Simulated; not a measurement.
# Quasiparticle gap of KLaMgWO6 (F-43m), part 2 of 2

How far does one-shot GW move the PBE gap of KLaMgWO6 (F-43m)?

PBE, then G0W0 on it, plane waves, PAW. Known limits of the many-body steps: finite bands, screening cutoff and k mesh; no spin-orbit coupling in G0W0.

So far. Step 2 (Bands along the symmetry lines): Over mesh and path the gap is 2.525 eV, from k = Γ to k = (-0.500, -0.500, 0.000). The least direct gap found is 2.568 eV, at k = (-0.500, -0.500, 0.000).

In doubt: masses and optical values from hybrid runs of this build are listed as unsure (in some of the runs), which bears on the screening that GW takes from such a start.

**3. One-shot GW**

G0W0 replaces the xc potential by a self-energy built once from the orbitals of the start. Levels are corrected in the window of bands that the input names, at points of the mesh.

This step: G0W0 on PBE, plane waves, PAW; PAW set soft_1.

Contents of input.yaml:

```yaml
crystal:
  lattice:
    - [0.0, 3.99643456, 3.99643456]
    - [3.99643456, 0.0, 3.99643456]
    - [3.99643456, 3.99643456, 0.0]
  atoms:
    - { symbol: K, position: [0.75, 0.75, 0.75] }
    - { symbol: La, position: [0.25, 0.25, 0.25] }
    - { symbol: Mg, position: [0.0, 0.0, 0.0] }
    - { symbol: W, position: [0.5, 0.5, 0.5] }
    - { symbol: O, position: [0.74286857, 0.25713143, 0.25713143] }
    - { symbol: O, position: [0.25713143, 0.74286857, 0.74286857] }
    - { symbol: O, position: [0.74286857, 0.74286857, 0.25713143] }
    - { symbol: O, position: [0.25713143, 0.25713143, 0.74286857] }
    - { symbol: O, position: [0.25713143, 0.74286857, 0.25713143] }
    - { symbol: O, position: [0.74286857, 0.25713143, 0.74286857] }
kpoints:
  mp_grid: { grid: [4, 4, 4] }
hamiltonian:
  xc: pbe
  pseudopotentials: { kind: paw, paw: { folder: soft_1 } }
scf:
  occupations: { method: fixed }
gw:
  n_empty_bands: 700
  ecut_chi: 180.0
  qp_bands: [v3, c3]
  qp_kpoints: band_edges
  screening: { model: contour_deformation }
```

Started as:

```bash
$ dft run input.yaml --threads 2 --pin off --max-ram 92160MiB --backend cuda --events-out ev --progress --plain --runs-dir out --devices 1 --max-vram 13GiB
```

Numbers of over 12 decimals in the logs are rounded to 6 here.

What it wrote:

```text
GPUs: using 1 of 1 available (devices: 1).
[...]
GPU FFT provider: cuFFT
GPU libraries: cuBLAS 13.8.2, cuFFT 12.4.0, cuSOLVER 12.3.4
Crystal: 10 atoms, lattice volume = 127.658 Å³
Basis set: ecut = 420 eV, 2445 PW (Γ)
Bands: 50, of which v1, the nominal top of the filled ones, is band 40 counted from 1 (39 counted from 0)
Symmetry: 24 space group operations
[...]
k-points: 8 of 64 (time reversal used)
[...]
GPU buffer pool allocated for 64000 grid points (all kernels)
[...]
SCF iter   1: F=—  HF=-23517.707006 eV  |F-HF|=—  |Δ(HF+E_count)|=         —  Δρ=8.23e-2  dr2=1.72e1  ethr=3.10e-3  ⟨swp⟩=4.0  Hψ=1317  notcnv=0  defer=24
[...]
SCF iter  10: F=-23513.535374 eV  HF=-23513.535374 eV  |F-HF|=6.49e-9  |Δ(HF+E_count)|=   3.33e-9  Δρ=2.81e-6  dr2=1.44e-8  ethr=1.25e-10  ⟨swp⟩=9.2  Hψ=1503  notcnv=0
SCF 1 converged in 10 iterations: F = -23513.535374 eV  dr2 = 1.44e-8
[...]
NSCF: frozen V_eff on 8 k-points
the band table was solved once the SCF had ended and its energy, with any forces and stress, was formed, with the checks that follow a solve (1422 applications of the Hamiltonian). They found nothing against the state; the energy, forces and stress were not computed again (output.eigenvalues in the input reference)
[...]
G₀W₀ screening: q 1/8
[... further progress lines ...]
[...]
SCF converged after 10 iterations
Free energy (F): -23513.535374 eV
[...]
Internal energy: -23513.535374 eV  (E = F + TS)
E sigma→0 (E₀):  -23513.535374 eV
Fermi energy:    9.110940 eV
[...]
--- Band table (eV; the first three rows and the last of 8) ---
  k-point 0: bands = [... 36 lower, 8.6172, 9.1109, 9.1109, 9.1109, 11.8624, 11.8624, 11.8624, 12.3522, ... 6 higher]
  k-point 1: bands = [... 36 lower, 8.4955, 8.8180, 8.8180, 8.9702, 11.9704, 12.0479, 12.0479, 12.3413, ... 6 higher]
  k-point 2: bands = [... 36 lower, 8.3038, 8.5378, 8.5378, 8.7910, 12.0397, 12.1327, 12.1327, 12.3359, ... 6 higher]
  k-point 7: bands = [... 36 lower, 7.9633, 8.0084, 8.5158, 8.7531, 12.0032, 12.2586, 12.2680, 12.2914, ... 6 higher]
--- G₀W₀: contour deformation, 7 samples at zero and on the imaginary axis and 1 off it, 64 q-points, 700 empty bands' worth ---
  eigenvalues of the whole cell's RPA ε∞ on this k-mesh (on a slab, of 1 + 4πα/V) = 4.6700, 4.6700, 4.6700; static W/v taken at q = 0 is 0.214133
  bands read: the sum over 740 bands ends inside a degenerate multiplet in 2 slots, whose members it reads at an even weight; the widest, k=0: bands 739 to 741 (counted from 1) at 2/3 each
  gw.qp_kpoints: band_edges: 8 of 8 stored k-points solved, in 1 pass; an edge of the gap read off the rows below is read off those points alone
  `?` marks the rows in doubt; gw_qp.tsv's column doubts and the gw_qp event give each row's grounds
    ik  band        ε_KS         Σx   Σc(E_QP)       V_xc       Z   E_QP_lin       E_QP  E_QP is
     0    38      9.1109   -25.9878     4.4577   -20.9312  0.7211     8.5049     8.5120  root
     0    39      9.1109   -25.9878     4.4577   -20.9312  0.7211     8.5049     8.5120  root
     0    40      9.1109   -25.9878     4.4577   -20.9312  0.7211     8.5049     8.5120  root
     0    41     11.8624   -14.8840    -4.7588   -20.6840  0.7659    12.9223    12.9036  root
     0    42     11.8624   -14.8840    -4.7588   -20.6840  0.7659    12.9223    12.9036  root
     0    43     11.8624   -14.8840    -4.7588   -20.6840  0.7659    12.9223    12.9036  root
     1    38      8.8180   -25.6472     4.5066   -20.4963  0.7201     8.1648     8.1737  root
     1    39      8.8180   -25.6472     4.5066   -20.4963  0.7201     8.1648     8.1737  root
     1    40      8.9702   -25.8586     4.5311   -20.7049  0.7189     8.3394     8.3475  root
     1    41     11.9704   -16.5985    -6.1914   -24.5889  0.7349    13.8706    13.7694  root ?
     1    42     12.0479   -16.3914    -6.1134   -24.2497  0.7366    13.8852    13.7928  root
     1    43     12.0479   -16.3914    -6.1134   -24.2497  0.7366    13.8852    13.7928  root
     2    38      8.5378   -25.6033     4.5126   -20.4192  0.7206     7.8562     7.8663  root
     2    39      8.5378   -25.6033     4.5126   -20.4192  0.7206     7.8562     7.8663  root
     2    40      8.7910   -25.7285     4.6850   -20.3784  0.7151     8.1159     8.1260  root
     2    41     12.0397   -17.9321    -7.5345   -27.7546  0.7103    14.5925    14.3276  root ?
     2    42     12.1327   -17.6988    -7.6797   -27.6851  0.7093    14.7105    14.4393  root ?
     2    43     12.1327   -17.6988    -7.6797   -27.6851  0.7093    14.7105    14.4393  root ?
     3    38      8.6920   -25.6979     4.5552   -20.4790  0.7198     8.0185     8.0283  root
     3    39      8.6920   -25.6979     4.5552   -20.4790  0.7198     8.0185     8.0283  root
     3    40      9.0870   -25.8974     4.4538   -20.8347  0.7214     8.4707     8.4781  root
     3    41     11.7173   -15.1400    -5.3305   -21.7999  0.7592    13.0834    13.0467  root
     3    42     12.2059   -18.6750    -8.4523   -29.6425  0.6940    15.1167    14.7211  root ?
     3    43     12.2059   -18.6750    -8.4523   -29.6425  0.6940    15.1167    14.7211  root ?
     4    38      8.2744   -25.1024     4.6471   -19.7569  0.7130     7.5636     7.5761  root
     4    39      8.4588   -25.6910     4.5972   -20.3994  0.7198     7.7533     7.7645  root
     4    40      8.8892   -25.6491     4.5058   -20.5081  0.7193     8.2454     8.2540  root
     4    41     11.8892   -16.6521    -6.3709   -24.9048  0.7339    13.8851    13.7710  root ?
     4    42     12.2430   -19.6854    -9.7520   -32.2711  0.6748    15.6684    15.0767  root ?
     4    43     12.2510   -19.5667    -9.7390   -32.1200  0.6746    15.6536    15.0652  root ?
     5    38      8.4686   -25.2691     4.5315   -20.0748  0.7164     7.7957     7.8059  root
     5    39      8.5661   -25.4027     4.5530   -20.1709  0.7187     7.8769     7.8874  root
     5    40      8.7821   -25.5625     4.5854   -20.3258  0.7167     8.1212     8.1308  root
     5    41     12.0343   -18.2124    -7.8227   -28.4271  0.7054    14.7407    14.4262  root ?
     5    42     12.1774   -18.5642    -8.3004   -29.3633  0.6974    15.0449    14.6761  root ?
     5    43     12.2068   -17.5987    -7.5323   -27.3702  0.7089    14.6872    14.4460  root ?
     6    38      8.3437   -25.7994     4.5682   -20.5242  0.7218     7.6252     7.6368  root
     6    39      8.3437   -25.7994     4.5682   -20.5242  0.7218     7.6252     7.6368  root
     6    40      9.0683   -25.8266     4.4754   -20.7234  0.7216     8.4326     8.4406  root
     6    41     11.6354   -15.4390    -5.6589   -22.5882  0.7553    13.1762    13.1257  root
     6    42     12.2763   -20.3316   -11.0513   -34.3836  0.6576    16.1072    15.2770  root ?
     6    43     12.2848   -20.3685   -10.7440   -34.0855  0.6606    16.0372    15.2577  root ?
     7    38      8.0084   -24.8790     4.8197   -19.3396  0.7045     7.2733     7.2887  root
     7    39      8.5158   -25.3569     4.4870   -20.2065  0.7188     7.8426     7.8525  root
     7    40      8.7531   -25.4499     4.5500   -20.2459  0.7176     8.0895     8.0991  root
     7    41     12.0032   -18.3404    -7.8443   -28.6036  0.7049    14.7432    14.4222  root ?
     7    42     12.2586   -18.2452    -8.0335   -28.6635  0.6980    14.9674    14.6434  root ?
     7    43     12.2680   -20.3286   -10.6409   -33.9462  0.6630    16.0047    15.2446  root ?
```

Run time: 23 s. Hardware: 1 × NVIDIA H100 80GB HBM3 (shared by 6 runs) with 2 threads of AMD EPYC 7R13 (Zen 3), shared host; peak memory 2.2 GiB.

Numbers from this step:

| Item | Value |
| --- | --- |
| bands summed | 740 |
| RPA ε∞ on this mesh (eigenvalues) | 4.670, 4.670, 4.670 |
| plane waves in the screening matrix | 725 |
| q-points in the mesh | 64 |
| G0W0 gap over the corrected points | 4.392 eV |
| k of the valence top | 0, 0, 0 |
| k of the conduction bottom | 0, 0, 0 |
| starting gap on the mesh | 2.524 eV |
| Z at the valence top | 0.7211 |
| Z at the conduction bottom | 0.7659 |
| least direct G0W0 gap over the corrected points | 4.392 eV |

Over all 8 irreducible mesh points the G0W0 gap is 4.392 eV, direct, at k = Γ. The PBE gap of this run on the mesh is 2.524 eV. Other states bound it: the two that bound the G0W0 gap lie 2.751 eV apart in PBE, so state for state the correction is 4.392 − 2.751 = +1.641 eV, while gap against gap it is 4.392 − 2.524 = +1.868 eV. The start of this run differs from the step before in mesh (6×6×6 and 4×4×4). The program marks 17 of the 48 corrected levels as in doubt (energies apart), neither edge state among them.

Labels follow the order of the start: v1 is the top filled band, c1 the lowest empty one; levels that stay degenerate share a row, the window can cut a multiplet, doubted levels are not marked in this list, bands outside the window were not corrected, and the list may be a part of the corrected levels. The levels before and after the correction (eV, zero at the valence-band top of each column):

```tsv
	conduction bottom	valence top
Kohn-Sham	2.52	0.00
G0W0	4.39	0.00
```

```tsv
	level	occupation	energy (eV)
Kohn-Sham	Γ v3-v1	2	0.000
Kohn-Sham	Γ c1-c3	0	2.752
G0W0	Γ v3-v1	2	0.000
G0W0	Γ c1-c3	0	4.392
```

The parts of the quasiparticle energy for the two states that bound the G0W0 gap, in eV on the run's own scale (QP = start + Σx + Σc − Vxc, with Σc at the quasiparticle energy):

```tsv
edge	k	band	start	Σx	Σc	Vxc	Z	QP
valence top	Γ	38	9.111	−25.988	4.458	−20.931	0.721	8.512
conduction bottom	Γ	41	11.862	−14.884	−4.759	−20.684	0.766	12.904
```

**4. Spin-orbit coupling**

This run has two-component orbitals with spin-orbit coupling.

This step: DFT, PBE with spin-orbit coupling, plane waves, PAW; PAW set soft_1.

Edit input.yaml of step 3 so:

```diff
@@ -17,13 +17,28 @@
 kpoints:
-  mp_grid: { grid: [4, 4, 4] }
+  mp_grid: { grid: [6, 6, 6] }
+  band_path:
+    path:
+      - [0.0, 0.0, 0.0]
+      - [-0.5, -0.5, 0.0]
+      - [-0.375, -0.375, 0.25]
+      - [-0.375, 0.0, 0.375]
+      - [0.0, 0.0, 0.5]
+      - [-0.5, -0.25, 0.25]
+    npoints: 1
 hamiltonian:
   xc: pbe
-  pseudopotentials: { kind: paw, paw: { folder: soft_1 } }
+  pseudopotentials: { kind: paw_fr, paw: { folder: soft_1 } }
 scf:
   occupations: { method: fixed }
-gw:
-  n_empty_bands: 700
-  ecut_chi: 180.0
-  qp_bands: [v3, c3]
-  qp_kpoints: band_edges
-  screening: { model: contour_deformation }
+  n_extra_bands: 14
+magnetization:
+  noncollinear: true
+  spin_orbit: true
+output:
+  eigenvalues: true
+  forces: true
+  stress: true
+  write_density: true
+  write_potential: true
+  elf: true
+  volumetric_format: npy
```

What it wrote:

```text
[...]
GPUs: using 1 of 1 available (devices: 1).
[...]
non-collinear run that drives no moment, with spin-orbit: no starting moment large enough to seed its density (crystal.atoms[].spin), no starting occupations that ask for one, no magnetisation constraint and no magnetic field, so the semilocal B_xc is pinned to zero
[...]
GPU FFT provider: cuFFT
GPU libraries: cuBLAS 13.8.2, cuFFT 12.4.0, cuSOLVER 12.3.4
Crystal: 10 atoms, lattice volume = 127.658 Å³
Basis set: ecut = 420 eV, 2445 PW (Γ), exchange–correlation on 80×80×80 points (8 copies of the dense FFT grid, shifted against one another)
Bands: 94, of which v1, the nominal top of the filled ones, is band 80 counted from 1 (79 counted from 0)
Symmetry: 24 space group operations + 24 with time reversal
[...]
k-points: 16 of 216 (time reversal used)
Projection manifold: j_resolved (fully-relativistic pseudo-atomic orbitals)
[...]
GPU buffer pool allocated for 64000 grid points (all kernels)
[...]
SCF iter   1: F=—  HF=-23547.765305 eV  |F-HF|=—  |Δ(HF+E_count)|=         —  Δρ=8.25e-2  dr2=1.73e1  dr2_m=0.00e0 (ungated)  ethr=3.10e-3  |M|=0.00e0 ∫|m|=0.00e0 μB  |m|>n=0.0e0 m-floor=0.0e0 τ_xc=0.0e0  β_m=0.30  ⟨swp⟩=3.1  Hψ=6512  notcnv=0  defer=114
[...]
spin=Noncollinear: Resta preconditioning applied to the charge; magnetization (m_x, m_y, m_z) channels mix plain (no charge-response kernel on spin).
[...]
site 7: m = (+0.0000, +0.0000, +0.0000) μB, |m| = 0.0000 μB  (R = 0.80 Å)
  site 8: m = (+0.0000, +0.0000, +0.0000) μB, |m| = 0.0000 μB  (R = 0.80 Å)
  site 9: m = (+0.0000, +0.0000, +0.0000) μB, |m| = 0.0000 μB  (R = 0.80 Å)
Free energy (F): -23543.539852 eV
[...]
Internal energy: -23543.539852 eV  (E = F + TS)
E sigma→0 (E₀):  -23543.539852 eV
Fermi energy:    9.108668 eV
[...]
--- Forces (eV/Å), atoms counted from 1 ---
  atom   1  K     -0.00000000     0.00000000    -0.00000000
  atom   2  La     0.00000000    -0.00000000     0.00000000
  atom   3  Mg    -0.00000000     0.00000000    -0.00000000
  atom   4  W     -0.00000000     0.00000000    -0.00000000
  atom   5  O      0.50906222     0.00000000     0.00000000
  atom   6  O     -0.50906222    -0.00000000     0.00000000
  atom   7  O      0.00000000    -0.00000000    -0.50906222
  atom   8  O      0.00000000     0.00000000     0.50906222
  atom   9  O     -0.00000000     0.50906222     0.00000000
  atom  10  O      0.00000000    -0.50906222    -0.00000000
  max |Σ_I F_I| component: 1.22e-16 eV/Å
--- Stress (GPa, compression-positive) ---
       -2.680530       0.000000      -0.000000
       -0.000000      -2.680530       0.000000
       -0.000000       0.000000      -2.680530
  P = ⅓ Tr σ = -2.6805 GPa (-26.805 kbar)
--- Band table (eV; the first three rows and the last of 16) ---
  k-point 0: bands = [... 76 lower, 9.1087, 9.1087, 9.1087, 9.1087, 11.7593, 11.7593, 11.7593, 11.7593, ... 10 higher]
  k-point 1: bands = [... 76 lower, 8.9675, 8.9682, 9.0364, 9.0364, 11.8337, 11.8337, 11.8689, 11.8788, ... 10 higher]
  k-point 2: bands = [... 76 lower, 8.6804, 8.6821, 8.8805, 8.8805, 11.9384, 11.9384, 11.9999, 12.0167, ... 10 higher]
  k-point 15: bands = [... 76 lower, 8.3360, 8.3553, 8.8809, 8.8817, 11.8343, 11.8821, 12.1617, 12.1743, ... 10 higher]
[key lines of the parts left out:]
SCF converged after 10 iterations
Magnetization: |M| = 0.0000 μB,  M = (+0.0000, +0.0000, +0.0000) μB
```

The job ended after 11 s (1 × NVIDIA H100 80GB HBM3 (shared by 6 runs) with 2 threads; peak memory 1.2 GiB; 9.8 s of CPU time).

Numbers from this step:

```
pressure             : -2.681 GPa
gap                  : 2.513 eV
valence top at       : Γ
conduction bottom at : X
least direct gap     : 2.561 eV
```

Over mesh and listed points the gap is 2.513 eV, from k = Γ to k = (-0.500, -0.500, 0.000). The least direct gap found is 2.561 eV, at k = (-0.500, -0.500, 0.000). PBE+SOC against PBE: 2.513 − 2.525 = −0.012 eV, with the same mesh, set of files (read in its fully relativistic form for the spin-orbit run) and cutoff, and both edges at the same k points. The spin-orbit run sees mesh and listed points alone, so its gap is an upper bound: the coupling can move an edge off these points, the more so as this crystal has no centre of inversion, and the change over the zone, its sign included where it is small, is not known.

**5. Side by side**

Each gap is the least one over the points named; times are wall times on shared hosts, not benchmarks. A G0W0 time includes the run's own self-consistent start. Runs with listed points see these and the mesh alone, so an edge that moves elsewhere is missed. Rows marked * are further runs, not shown as steps, whose inputs differ from the G0W0 step on the same start in the columns given; solver thresholds can differ too.

```tsv
level	mesh	files, cutoff	bands summed, screening	points	gap (eV)	valence top	conduction bottom	least direct gap (eV)	time
PBE	6×6×6	soft_1 PAW, 420 eV	-	mesh and path	2.525	Γ	(-0.500, -0.500, 0.000)	2.568	4.9 s
PBE+SOC	6×6×6	soft_1 PAW, 420 eV	-	mesh and listed points	2.513	Γ	(-0.500, -0.500, 0.000)	2.561	11 s
G0W0@PBE*	4×4×4	soft_1 PAW, 420 eV	155, 54 eV	all 8 irreducible mesh points	4.499	Γ	Γ	4.499	12 s
G0W0@PBE*	4×4×4	soft_1 PAW, 420 eV	365, 108 eV	all 8 irreducible mesh points	4.363	Γ	Γ	4.363	15 s
G0W0@PBE	4×4×4	soft_1 PAW, 420 eV	740, 180 eV	all 8 irreducible mesh points	4.392	Γ	Γ	4.392	23 s
G0W0@PBE*	2×2×2	soft_1 PAW, 420 eV	365, 108 eV	all 3 irreducible mesh points	4.265	Γ	Γ	4.265	10 s
G0W0@PBE*	4×4×4	soft_1 PAW, 420 eV	740, 180 eV, plasmon pole	all 8 irreducible mesh points	4.419	Γ	Γ	4.419	52 s
```

**6. What came out**

```json
{
  "PBE gap over mesh and path": "2.525 eV, from k = Γ to k = (-0.500, -0.500, 0.000)",
  "G0W0@PBE gap over all 8 irreducible mesh points": "4.392 eV, direct, at k = Γ",
  "PBE+SOC gap over mesh and listed points": "2.513 eV",
  "GW settings": "4×4×4 mesh, 700 empty bands, screening to 180 eV, PAW set soft_1 files",
  "known limits": "finite bands, screening cutoff and k mesh; no spin-orbit coupling in G0W0"
}
```

Over all 8 irreducible mesh points the G0W0 gap is 4.392 eV, direct, at k = Γ. The PBE gap of this run on the mesh is 2.524 eV. Other states bound it: the two that bound the G0W0 gap lie 2.751 eV apart in PBE, so state for state the correction is 4.392 − 2.751 = +1.641 eV, while gap against gap it is 4.392 − 2.524 = +1.868 eV. The valence state moves by 8.512 − 9.111 = −0.599 eV and the conduction state by 12.904 − 11.862 = +1.042 eV, on the run's own scale; with 155 bands the edge states move by −0.121 and +1.627 eV, so the split between the edges depends on the bands and cutoff. Both edges that PBE shows over mesh and path lie at k points where levels were corrected. G0W0 has the conduction bottom at another k point than that. Levels at other points were not corrected, so a lower G0W0 gap elsewhere in the zone is not ruled out. From 155 bands and 54 eV to 740 bands and 180 eV the gap moves by 4.392 − 4.499 = −0.107 eV (rung by rung 4.499, 4.363, 4.392 eV); bands and screening cutoff rise together, so their parts are not told apart. The gap turns back along the series (4.499, 4.363, 4.392 eV), so no line is drawn and the limit is not known. With the 2×2×2 mesh in place of the 4×4×4 mesh and all else as in the G0W0@PBE row with 365 bands, the gap differs by 4.265 − 4.363 = −0.098 eV, and that of the start by 2.488 − 2.524 = −0.036 eV. With the plasmon pole model in place of the contour deformation model and all else as in the G0W0@PBE row with 740 bands, the gap differs by 4.419 − 4.392 = +0.027 eV. G0W0 on other starts in this series, not shown as steps and not all at these settings: 4.426 eV on r2SCAN (4×4×4, soft_1 PAW, 740 bands, 180 eV) and 4.593 eV on HSE06 (4×4×4, soft_1 PAW, 740 bands, 180 eV). PBE+SOC against PBE: 2.513 − 2.525 = −0.012 eV, with the same mesh, set of files (read in its fully relativistic form for the spin-orbit run) and cutoff, and both edges at the same k points. The spin-orbit run sees mesh and listed points alone, so its gap is an upper bound: the coupling can move an edge off these points, the more so as this crystal has no centre of inversion, and the change over the zone, its sign included where it is small, is not known. What spin-orbit coupling does to the G0W0 levels was not computed, so no sum with the G0W0 gap is formed. For the G0W0 step: the program marks 17 of the 48 corrected levels as in doubt (energies apart), neither edge state among them. The G0W0 runs are scalar-relativistic. The cell holds La; where the f levels lie against the gap was not analysed here. G0W0@PBE runs of this series with other atomic data on the same mesh, not shown as steps, give 4.409 eV (hard PAW, 930 eV, 1084 bands, screening to 234 eV); where bands and cutoffs differ too, the part of the files is not isolated.

[Paths, hosts, dates, memory and timing lines, banners, echoed tables and standing remarks are left out of the program output.]

[Logs are printed without paths, hosts, clocks, repeated set-up lines and the standing remarks that a program may print on its own settings, such as how far it seeks lower states.]

[Runs of the session that timed out or met a known fault of the program may be left out.]

[Cells called generated may have been cut or substituted from an entry of the Crystallography Open Database or the Materials Project.]

[Hosts, paths, dates, database ids (printed as entryN), source tags and the programs' standing remarks are cut or masked in the printed files.]

[Where an RPA ε∞ is given, it is that of the G0W0 mesh and is not shown converged in it. Names of k-points follow the symmetry that the program found, which can be lower than the space group named. Band edges on a path are those of the sampled points; other points can move an edge, and change direct to indirect where valleys lie close.]

[Hybrid gaps are those of their k-mesh and are not shown converged in it.]
